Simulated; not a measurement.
# ZrS2 (P-3m1): thermal expansion from first principles

How much does ZrS2 expand with temperature? The starting cell is a computed one from a database.

Method: DFT LDA, scalar-relativistic, plane waves, PAW; PAW set soft_1.

## Step 1: The starting structure

Symmetry: P-3m1, No. 164, trigonal system. Conventional cell: a = 3.691 Å, b = 3.691 Å, c = 6.041 Å, α = 90.00°, β = 90.00°, γ = 120.00°. Zr has 6 S at 2.57 Å nearest. S has 3 Zr at 2.57 Å nearest. Farther neighbours and most contacts between anions are not listed.

## Step 2: Probe on a coarse mesh

Before spending time, one coarse run tells the gap and the pressure of the starting cell.

input.yaml

```yaml
crystal:
  lattice:
    - [3.6913825498, 0.0, 0.0]
    - [-1.8456912749, 3.1968310632, 0.0]
    - [0.0, 0.0, 6.04107701]
  atoms:
    - { symbol: Zr, position: [0.0, 0.0, 0.0] }
    - { symbol: S, position: [0.66666667, 0.33333333, 0.76209003] }
    - { symbol: S, position: [0.33333333, 0.66666667, 0.23790997] }
kpoints:
  mp_grid: { grid: [6, 6, 4] }
hamiltonian:
  xc: lda
  pseudopotentials: { kind: paw, paw: { folder: soft_1 }, xc_functional: pbe }
scf:
  occupations: { method: gaussian, width: 0.1 }
  lower_state_search: "off"
output:
  forces: true
  stress: true
  eigenvalues: true
```

On the command line:

```sh
> dft run input.yaml --threads 18 --pin off --max-ram 92160MiB --backend cuda --events-out ev --progress --plain --runs-dir out --max-vram 78GiB
```

Numbers of over 12 decimals in the logs are rounded to 6 here.

Log:

```text
Engine: dft, aarch64-unknown-linux-gnu
Pseudopotentials: kind: paw
Pseudopotential: Zr, paw, valence charge 12, recommended cutoff 420 eV (normal), soft_1/Zr.paw
Pseudopotential: S, paw, valence charge 6, recommended cutoff 420 eV (normal), soft_1/S.paw
Functional definition: SPW92
  exchange = slater_x
  correlation = pw_c
device memory: the entry about to start is reckoned to put 0.9 GiB on a device that reports 182.5 GiB free (of which the cap on the GPU budget leaves the run 78.0 GiB)
GPU FFT provider: cuFFT
GPU libraries: cuBLAS 13.8.1, cuFFT 12.4.0, cuSOLVER 12.3.2
GPU matrix products: emulated (plane waves: as basis.precision tells), large ones in fixed point in workspaces of 1.00 GiB
Crystal: 3 atoms, lattice volume = 71.289 Å³
Basis set: ecut = 420 eV, 1389 PW (Γ)
Bands: 16, of which v1, the nominal top of the filled ones, is band 12 counted from 1 (11 counted from 0)
Symmetry: 12 space group operations
Space group: P-3m1 (ITA 164), of the structure as read, at distance tolerance 4.1e-5 Å
k-points: 24 of 144
Non-local potential: Zr, projectors of the file, l = 0: 3, l = 1: 2, l = 2: 2, l = 3: 1
Non-local potential: S, projectors of the file, l = 0: 2, l = 1: 2, l = 2: 1
PAW form: soft (Blöchl's): semilocal exchange-correlation on the pseudo side does not see the compensation charge
PAW frozen core: Zr, regenerated for the run's functional, and the local potential with it (the file was generated under x = pbe(κ = 0.804, μ = 0.219515), c = pbe(β = 0.066725))
PAW frozen core: S, regenerated for the run's functional, and the local potential with it (the file was generated under x = pbe(κ = 0.804, μ = 0.219515), c = pbe(β = 0.066725))
PAW one-centre angular grid: Zr, 590 points (default); XC on 64 Gauss nodes
PAW one-centre angular grid: S, 110 points (default); XC on 64 Gauss nodes
Initial density: superposition of atomic densities (chi_scale 0.1, normalization cell, long waves kept (reshape's long-wave potential 0.07 eV rms))
Initial wavefunctions: pseudopotential atomic-orbital guess
GPU buffer pool allocated for 28125 grid points (all kernels)
GPU transforms: local potential and band sums: pruned to the plane-wave sphere, on 25×25×45
Functional: x = slater, c = lda
SCF iter   1: F=—  HF=-5822.418005 eV  |F-HF|=—  |Δ(HF+E_count)|=         —  Δρ=4.68e-2  dr2=5.37e0  ethr=3.10e-3  ⟨swp⟩=6.1  Hψ=2350  notcnv=0
preconditioner: auto → Resta (q_TF=auto, 2.276 Å⁻¹)  ε∞=6.9  [insulator: Δε(μ)=0.616 eV  Ē_g=7.261 eV  σ=0.100 eV  W_gap=1.00  n_scr=22 (ndim 8)  ℏωp=17.6 eV  f_vac=0.005  D(μ)=0.00/eV (n_scr^D=0)  ε∞_Penn≈6.9]
SCF iter   2: F=—  HF=-5821.472561 eV  |F-HF|=—  |Δ(HF+E_count)|=   9.45e-1  Δρ=2.13e-2  dr2=1.18e0  ethr=3.10e-3  ⟨swp⟩=3.0  Hψ=802  notcnv=0
SCF iter   3: F=—  HF=-5821.205306 eV  |F-HF|=—  |Δ(HF+E_count)|=   2.67e-1  Δρ=4.46e-3  dr2=2.38e-2  ethr=3.10e-3  ⟨swp⟩=2.6  Hψ=638  notcnv=0
SCF iter   4: F=—  HF=-5821.200273 eV  |F-HF|=—  |Δ(HF+E_count)|=   5.03e-3  Δρ=1.08e-3  dr2=1.91e-3  ethr=9.92e-5  ⟨swp⟩=2.4  Hψ=744  notcnv=0
SCF iter   5: F=—  HF=-5821.200187 eV  |F-HF|=—  |Δ(HF+E_count)|=   8.63e-5  Δρ=3.47e-4  dr2=1.38e-4  ethr=7.96e-6  ⟨swp⟩=2.0  Hψ=551  notcnv=0
SCF iter   6: F=—  HF=-5821.200239 eV  |F-HF|=—  |Δ(HF+E_count)|=   5.24e-5  Δρ=6.65e-5  dr2=4.34e-6  ethr=5.74e-7  ⟨swp⟩=2.2  Hψ=541  notcnv=0
SCF iter   7: F=—  HF=-5821.200196 eV  |F-HF|=—  |Δ(HF+E_count)|=   4.40e-5  Δρ=1.53e-5  dr2=2.69e-7  ethr=1.81e-8  ⟨swp⟩=2.2  Hψ=565  notcnv=0
SCF iter   8: F=-5821.200196 eV  HF=-5821.200196 eV  |F-HF|=2.68e-9  |Δ(HF+E_count)|=   1.06e-7  Δρ=2.99e-6  dr2=8.18e-9  ethr=4.17e-10  ⟨swp⟩=7.0  Hψ=1947  notcnv=0
SCF 1 converged in 8 iterations: F = -5821.200196 eV  dr2 = 8.18e-9
  greatest PAW one-centre occupation: 0.993 electrons in one spin orbital (limit 2), on the Zr atom at site 0 (counted from 0), in its partial waves of l = 0
SCF converged after 8 iterations
Free energy (F): -5821.200196 eV
Harris-Foulkes:  -5821.200196 eV  (|F-HF|=2.68e-9)
Internal energy: -5821.200196 eV  (E = F + TS)
E sigma→0 (E₀):  -5821.200196 eV
Fermi energy:    6.647685 eV
--- Per-component energies (eV) ---
  E_band       = -183.791705
  E_kinetic    = 526.185829
  E_local      = -1379.014967  (includes V_loc(G=0)·N_el)
  E_nonlocal   = 147.800320
  E_hartree    = 493.172191
  E_xc         = -329.738491
  E_vxc        = -348.013012  (∫ρ·V_xc dr)
  E_paw        = -4011.998570  (= ΣΔE_a)
  E_vpaw       = -117.094026  (= ΣTr[D̂ρ^β])
  E_aug_tail   = -0.000023  (compensation charges beyond the density's cutoff)
  E_ewald      = -1268.283280
  E_core_change = 0.676796  (= ΣΔE_core)
  E_smearing   = -0.000000  (= −TS)
  E_closure    = -0.000000  (closes the sum)
  Σ components = -5821.200196   (vs F -5821.200196, Δ=0.00e0)
--- Forces (eV/Å), atoms counted from 1 ---
  atom   1  Zr     0.00000000     0.00000000     0.00000000
  atom   2  S      0.00000000     0.00000000     0.30515791
  atom   3  S      0.00000000    -0.00000000    -0.30515791
  max |Σ_I F_I| component: 5.55e-17 eV/Å
--- Stress (GPa, compression-positive) ---
       -5.000320      -0.000000       0.000000
       -0.000000      -5.000320       0.000000
        0.000000       0.000000      -3.423899
  P = ⅓ Tr σ = -4.4748 GPa (-44.748 kbar)
--- Band table (eV; the first three rows and the last of 24) ---
  k-point 0: bands = [... 8 lower, 3.4262, 6.1335, 6.1335, 6.1627, 7.6878, 7.6878, 8.5150, 11.1780]
  k-point 1: bands = [... 8 lower, 3.4399, 5.3930, 6.0829, 6.0829, 7.6744, 7.6744, 8.7329, 11.3231]
  k-point 2: bands = [... 8 lower, 3.4540, 4.5565, 6.0333, 6.0333, 7.6608, 7.6608, 8.8407, 11.4776]
  k-point 23: bands = [... 8 lower, 3.1246, 4.3274, 4.4628, 4.4628, 8.3854, 9.0362, 9.0362, 11.6687]
```

Elapsed: 0.86 s, on 1 × NVIDIA GB200 with 18 threads of Arm Neoverse V2, shared host; peak memory 1.1 GiB.

Numbers from this step:

```
pressure          : -4.475 GPa
gap on the k-mesh : 0.9498 eV
volume per atom   : 23.76 Å³/atom
```

Force by atom:

| atom | x (eV/Å) | y (eV/Å) | z (eV/Å) | size |
| --- | --- | --- | --- | --- |
| Zr1 | 0.000 | 0.000 | 0.000 | 0.000 |
| S2 | 0.000 | 0.000 | 0.305 | 0.305 |
| S3 | 0.000 | 0.000 | -0.305 | 0.305 |

The start is under -4.5 GPa at this level and looks like an insulator or semiconductor on this mesh.

## Step 3: Finding the static equilibrium

The vibrations must be taken about the equilibrium of this functional, not about the starting cell, so the structure is relaxed.

input.yaml, the sections that differ from step 2:

```yaml
kpoints:
  mp_grid: { grid: [9, 9, 6] }
scf:
  occupations: { method: gaussian, width: 0.02 }
  lower_state_search: "off"
relax:
  adjacent_minimum: "off"
  f_tol: 0.005
  max_steps: 80
  cell: { stress_tol: 0.05 }
# crystal, hamiltonian, output: as in step 2
```

Log:

```text
[...]
Crystal: 3 atoms, lattice volume = 71.289 Å³
Basis set: ecut = 420 eV, 1389 PW (Γ)
Bands: 16, of which v1, the nominal top of the filled ones, is band 12 counted from 1 (11 counted from 0)
Symmetry: 12 space group operations
[...]
k-points: 62 of 486
[...]
SCF iter   1: F=—  HF=-5822.430103 eV  |F-HF|=—  |Δ(HF+E_count)|=         —  Δρ=4.68e-2  dr2=5.41e0  ethr=3.10e-3  ⟨swp⟩=6.3  Hψ=6173  notcnv=0
[...]
SCF iter   2: F=—  HF=-5821.483944 eV  |F-HF|=—  |Δ(HF+E_count)|=   9.46e-1  Δρ=2.14e-2  dr2=1.20e0  ethr=3.10e-3  ⟨swp⟩=3.0  Hψ=2113  notcnv=0
[...]
SCF iter   8: F=-5821.209538 eV  HF=-5821.209538 eV  |F-HF|=6.34e-9  |Δ(HF+E_count)|=   1.42e-7  Δρ=3.53e-6  dr2=1.26e-8  ethr=4.17e-10  ⟨swp⟩=6.8  Hψ=4960  notcnv=0
SCF 1 converged in 8 iterations: F = -5821.209538 eV  dr2 = 1.26e-8
[...]
relax step   1: F+E_penalty+E_count = -5821.20953753 eV  Δ(F+E_penalty+E_count) = +0.000e0 eV  max|allowed force component| = 2.960e-1 eV/Å  Δτ_max = 0.0000 Å  P = -4.531 GPa  Ω = 71.289 Å³  (8 SCF iters, dr2 threshold 1.00e-7 eV, accepted)
[...]
Crystal: 3 atoms, lattice volume = 62.203 Å³
Basis set: ecut = 420 eV, 1225 PW (Γ)
[...]
iter 1 solved again at ethr=2.18e-3 eV; its pass at ethr=3.10e-3 eV (dr2=5.22e-1 eV) is discarded
[...]
SCF iter   2: F=—  HF=-5821.269129 eV  |F-HF|=—  |Δ(HF+E_count)|=   9.54e-2  Δρ=5.84e-3  dr2=6.40e-2  ethr=2.18e-3  ⟨swp⟩=2.9  Hψ=1711  notcnv=0
[...]
SCF iter   6: F=-5821.250284 eV  HF=-5821.250284 eV  |F-HF|=2.01e-7  |Δ(HF+E_count)|=   1.06e-6  Δρ=1.80e-5  dr2=2.52e-7  ethr=1.25e-9  ⟨swp⟩=7.8  Hψ=5884  notcnv=0
SCF 2 converged in 6 iterations: F = -5821.250284 eV  dr2 = 2.52e-7
relax step   2: F+E_penalty+E_count = -5821.25028377 eV  Δ(F+E_penalty+E_count) = -4.075e-2 eV  max|allowed force component| = 1.360e-1 eV/Å  Δτ_max = 0.1023 Å  P = +3.128 GPa  Ω = 62.203 Å³  energy of the carried Pulay correction = +1.380e-3 eV  (6 SCF iters, dr2 threshold 3.00e-7 eV, accepted)
[...]
Crystal: 3 atoms, lattice volume = 64.488 Å³
[...]
SCF iter   6: F=-5821.291171 eV  HF=-5821.291171 eV  |F-HF|=1.60e-7  |Δ(HF+E_count)|=   2.49e-7  Δρ=1.19e-5  dr2=2.38e-7  ethr=1.25e-9  ⟨swp⟩=5.4  Hψ=6154  notcnv=0
SCF 3 converged in 6 iterations: F = -5821.291171 eV  dr2 = 2.38e-7
relax step   3: F+E_penalty+E_count = -5821.29117065 eV  Δ(F+E_penalty+E_count) = -4.089e-2 eV  max|allowed force component| = 1.799e-2 eV/Å  Δτ_max = 0.0134 Å  P = -0.335 GPa  Ω = 64.488 Å³  energy of the carried Pulay correction = +1.016e-3 eV  (6 SCF iters, dr2 threshold 3.00e-7 eV, accepted)
[...]
relax step   4: F+E_penalty+E_count = -5821.29465226 eV  Δ(F+E_penalty+E_count) = -3.482e-3 eV  max|allowed force component| = 1.815e-2 eV/Å  Δτ_max = 0.0283 Å  P = -0.036 GPa  Ω = 63.219 Å³  energy of the carried Pulay correction = +1.217e-3 eV  (6 SCF iters, dr2 threshold 3.00e-7 eV, accepted)
[...]
relax step   5: F+E_penalty+E_count = -5821.29467641 eV  Δ(F+E_penalty+E_count) = -2.415e-5 eV  max|allowed force component| = 5.815e-4 eV/Å  Δτ_max = 0.0038 Å  P = -0.003 GPa  Ω = 63.333 Å³  energy of the carried Pulay correction = +1.198e-3 eV  (5 SCF iters, dr2 threshold 2.06e-8 eV, accepted)
[...]
SCF iter   1: F=—  HF=-5821.293702 eV  |F-HF|=—  |Δ(HF+E_count)|=         —  Δρ=1.20e-4  dr2=9.22e-7  ethr=6.24e-7  ⟨swp⟩=3.1  Hψ=9048  notcnv=0
[...]
SCF iter   2: F=—  HF=-5821.293642 eV  |F-HF|=—  |Δ(HF+E_count)|=   6.01e-5  Δρ=6.31e-5  dr2=2.45e-7  ethr=3.84e-9  ⟨swp⟩=2.9  Hψ=1820  notcnv=0
[...]
SCF iter   6: F=-5821.293643 eV  HF=-5821.293643 eV  |F-HF|=8.19e-12  |Δ(HF+E_count)|=  7.82e-11  Δρ=1.41e-7  dr2=1.45e-11  ethr=1.00e-12  ⟨swp⟩=5.7  Hψ=5664  notcnv=0
SCF 6 converged in 6 iterations: F = -5821.293643 eV  dr2 = 1.45e-11
[...]
relax step   6: F+E_penalty+E_count = -5821.29364279 eV  Δ(F+E_penalty+E_count) = +1.034e-3 eV  max|allowed force component| = 5.508e-4 eV/Å  Δτ_max = 0.0000 Å  P = -0.008 GPa  Ω = 63.333 Å³  stress off target by 1.53e-2 GPa  SCF on the basis re-selected at this cell (its energy is not comparable with the rows above)  (6 SCF iters)
basis re-selected at this cell: Δ(F+E_penalty+E_count) = +1.034e-3 eV, ΔP = -0.005 GPa vs the last step (what re-selecting the basis moved, of the pressure what is left beyond the Pulay correction that the steps carried, after the strain that the cell walked since its last selection, with what the two solves' SCF thresholds leave and, on support functions, any second-order correction that the steps lacked; it is no measure of the basis error at this ecutwfc). The dense FFT grid was sized anew with the basis: this SCF ran on 25×25×40 points, the steps before it on 25×25×45, so part of this shift can come from that change (see relax.cell in the input reference). [rest of the remark cut]
SCF converged after 6 iterations
Free energy (F): -5821.293643 eV
[...]
Internal energy: -5821.293643 eV  (E = F + TS)
E sigma→0 (E₀):  -5821.293643 eV
Fermi energy:    8.297661 eV
[...]
--- Forces (eV/Å), atoms counted from 1 ---
  atom   1  Zr     0.00000000    -0.00000000     0.00000000
  atom   2  S      0.00000000     0.00000000    -0.00055080
  atom   3  S      0.00000000    -0.00000000     0.00055080
  max |Σ_I F_I| component: 1.85e-17 eV/Å
--- Stress (GPa, compression-positive) ---
       -0.003777       0.000000       0.000000
        0.000000      -0.003777       0.000000
        0.000000       0.000000      -0.015289
  P = ⅓ Tr σ = -0.0076 GPa (-0.076 kbar)
--- Band table (eV; the first three rows and the last of 62) ---
  k-point 0: bands = [... 8 lower, 4.9483, 7.8038, 7.8038, 8.0413, 9.3371, 9.3371, 10.0269, 12.6885]
  k-point 1: bands = [... 8 lower, 4.9642, 7.4737, 7.7444, 7.7444, 9.3223, 9.3223, 10.2414, 12.8311]
  k-point 2: bands = [... 8 lower, 4.9971, 6.4067, 7.6294, 7.6294, 9.2916, 9.2916, 10.4467, 13.1367]
  k-point 61: bands = [... 8 lower, 4.6803, 5.5325, 5.9666, 5.9666, 10.1930, 10.6131, 10.6131, 13.7225]
--- Relaxed structure (5 steps of the walk, 5 accepted, 1 SCFs on fresh bases) ---
  F+E_penalty+E_count = -5821.29364279 eV   max|allowed force component| = 5.508e-4 eV/Å   (the final SCF, on the basis selected at the relaxed cell)
  cell:  # Å, volume = 63.3329 Å³
    - [3.596187, 0.0, 0]
    - [-1.798093, 3.114389, 0]
    - [0, 0, 5.654758]
  atoms:
    - { symbol: Zr, position: [0, 0, -7.896753428303372e-19] }
    - { symbol: S, position: [0.666667, 0.333333, 0.743322] }
    - { symbol: S, position: [0.333333, 0.666667, 0.256678] }
```

It took 3.9 s on 1 × NVIDIA GB200 with 18 threads; peak memory 1.2 GiB; 10 s of CPU time.

The steps of the relaxation:

| step | energy less that of the first step (eV) | largest force component (eV/Å) | pressure (GPa) | volume (Å³) |
| --- | --- | --- | --- | --- |
| 1 | 0.0000 | 0.2960 | -4.53 | 71.29 |
| 2 | -0.0407 | 0.1360 | 3.13 | 62.20 |
| 3 | -0.0816 | 0.0180 | -0.33 | 64.49 |
| 4 | -0.0851 | 0.0181 | -0.04 | 63.22 |
| 5 | -0.0851 | 0.0006 | 0.00 | 63.33 |
| 6* | -0.0841 | 0.0006 | -0.01 | 63.33 |

Relaxation steps marked * repeat the geometry before them on a plane-wave basis chosen anew for their cell, so energy and pressure can jump there.

The run keeps the 12 symmetry operations that it works with, so distortions that break them were not tested.

| conventional cell, symmetrised | before | after | change |
| --- | --- | --- | --- |
| a (Å) | 3.691 | 3.596 | -2.6 % |
| b (Å) | 3.691 | 3.596 | -2.6 % |
| c (Å) | 6.041 | 5.655 | -6.4 % |
| volume (Å³/atom) | 23.76 | 21.11 | -11.2 % |

The atoms that moved most (Å, as changes of fractional coordinates times the final cell):

| atom | dx | dy | dz | length |
| --- | --- | --- | --- | --- |
| S2 | 0.000 | 0.000 | -0.106 | 0.106 |
| S3 | 0.000 | 0.000 | 0.106 | 0.106 |

The relaxed structure:

```
Zr S
1.0
     3.59619    0.00000    0.00000
    -1.79809    3.11439    0.00000
     0.00000    0.00000    5.65476
Zr S
1 2
Direct
  0.00000 0.00000 0.00000
  0.66667 0.33333 0.74332
  0.33333 0.66667 0.25668
```

Numbers from this step:

```
pressure          : -0.007614 GPa
gap on the k-mesh : 0.5141 eV
volume per atom   : 21.11 Å³/atom
```

The relaxation ends with a largest force component of 5.5e-4 eV/Å and a pressure of -0.01 GPa.

## Step 4: A second relaxation

The relaxation is run once more from where the first one ended, as the script does after a large change of volume or of the gap, with mesh and occupations reviewed.

input.yaml, the sections that differ from step 3:

```yaml
crystal:
  lattice:
    - [3.5961868324, 0.0, 0.0]
    - [-1.7980934162, 3.1143891536, 0.0]
    - [0.0, 0.0, 5.6547584052]
  atoms:
    - { symbol: Zr, position: [0.0, 0.0, 0.0] }
    - { symbol: S, position: [0.6666666667, 0.3333333333, 0.7433221021] }
    - { symbol: S, position: [0.3333333333, 0.6666666667, 0.2566778979] }
kpoints:
  mp_grid: { grid: [12, 12, 6] }
# hamiltonian, scf, output, relax: as in step 3
```

Log:

```text
[...]
GPU FFT provider: cuFFT
GPU libraries: cuBLAS 13.8.1, cuFFT 12.4.0, cuSOLVER 12.3.2
[...]
Crystal: 3 atoms, lattice volume = 63.333 Å³
Basis set: ecut = 420 eV, 1231 PW (Γ)
Bands: 16, of which v1, the nominal top of the filled ones, is band 12 counted from 1 (11 counted from 0)
Symmetry: 12 space group operations
[...]
k-points: 100 of 864
[...]
--- Relaxed structure (1 steps of the walk, 1 accepted, 1 SCFs on fresh bases) ---
[...]
cell:  # Å, volume = 63.3329 Å³
    - [3.596187, 0.0, 0.0]
    - [-1.798093, 3.114389, 0.0]
    - [0.0, 0.0, 5.6547584052]
  atoms:
    - { symbol: Zr, position: [0.0, 0.0, 0.0] }
    - { symbol: S, position: [0.666667, 0.333333, 0.7433221021] }
    - { symbol: S, position: [0.333333, 0.666667, 0.2566778979] }
[key lines of the parts left out:]
SCF converged after 7 iterations
Free energy (F): -5821.294661 eV
Fermi energy:    8.275053 eV
P = ⅓ Tr σ = -0.0175 GPa (-0.175 kbar)
```

Run time: 1.8 s. Hardware: 1 × NVIDIA GB200 with 18 threads; peak memory 1.1 GiB.

Little changed from the start: no atom moved by 0.005 Å and no cell edge by 0.1 %.

Numbers from this step:

| Item | Value |
| --- | --- |
| pressure | -0.01746 GPa |
| gap on the k-mesh | 0.4695 eV |

## Step 5: Tight relaxation

The thresholds are tightened for a last relaxation ahead of the phonons, and where mesh or smearing change with them the cell follows.

Changes to input.yaml since step 4:

```diff
@@ -15,3 +15,3 @@
 scf:
-  occupations: { method: gaussian, width: 0.02 }
+  occupations: { method: fixed }
   lower_state_search: "off"
@@ -23,4 +23,4 @@
   adjacent_minimum: "off"
-  f_tol: 0.005
-  max_steps: 80
-  cell: { stress_tol: 0.05 }
+  f_tol: 0.001
+  max_steps: 60
+  cell: { stress_tol: 0.01 }
```

Log:

```text
[...]
Crystal: 3 atoms, lattice volume = 63.333 Å³
Basis set: ecut = 420 eV, 1231 PW (Γ)
Bands: 16, of which v1, the nominal top of the filled ones, is band 12 counted from 1 (11 counted from 0)
Symmetry: 12 space group operations
[...]
k-points: 100 of 864
[...]
--- Relaxed structure (3 steps of the walk, 2 accepted, 1 SCFs on fresh bases) ---
[...]
cell:  # Å, volume = 63.2942 Å³
    - [3.595500, 0.0, -1.9380406324641897e-19]
    - [-1.797750, 3.113794, 0]
    - [-3.0474366507693066e-19, 0.0, 5.653462]
  atoms:
    - { symbol: Zr, position: [0, 0.0, 0.0] }
    - { symbol: S, position: [0.666667, 0.333333, 0.743187] }
    - { symbol: S, position: [0.333333, 0.666667, 0.256813] }
[key lines of the parts left out:]
SCF converged after 9 iterations
Free energy (F): -5821.294664 eV
Fermi energy:    8.051086 eV
P = ⅓ Tr σ = 0.0010 GPa (0.010 kbar)
```

Elapsed: 2.9 s, on 1 × NVIDIA GB200 with 18 threads; peak memory 1.1 GiB; 9.7 s of CPU time.

Little changed from the start: no atom moved by 0.005 Å and no cell edge by 0.1 %.

This step gave:

* pressure: 9.69e-4 GPa
* gap on the k-mesh: 0.4657 eV
* volume per atom: 21.10 Å³/atom

The residual pressure is 9.7e-4 GPa, small enough for phonons.

(Continued in part 2 of 2.)

[Logs are printed without paths, hosts, clocks, repeated set-up lines and the standing remarks that a program may print on its own settings, such as how far it seeks lower states.]

[Hosts, paths, dates, database ids (printed as entryN), source tags and the programs' standing remarks are cut or masked in the printed files.]

[A step with changed settings may run another functional than the one named; its input shows which.]
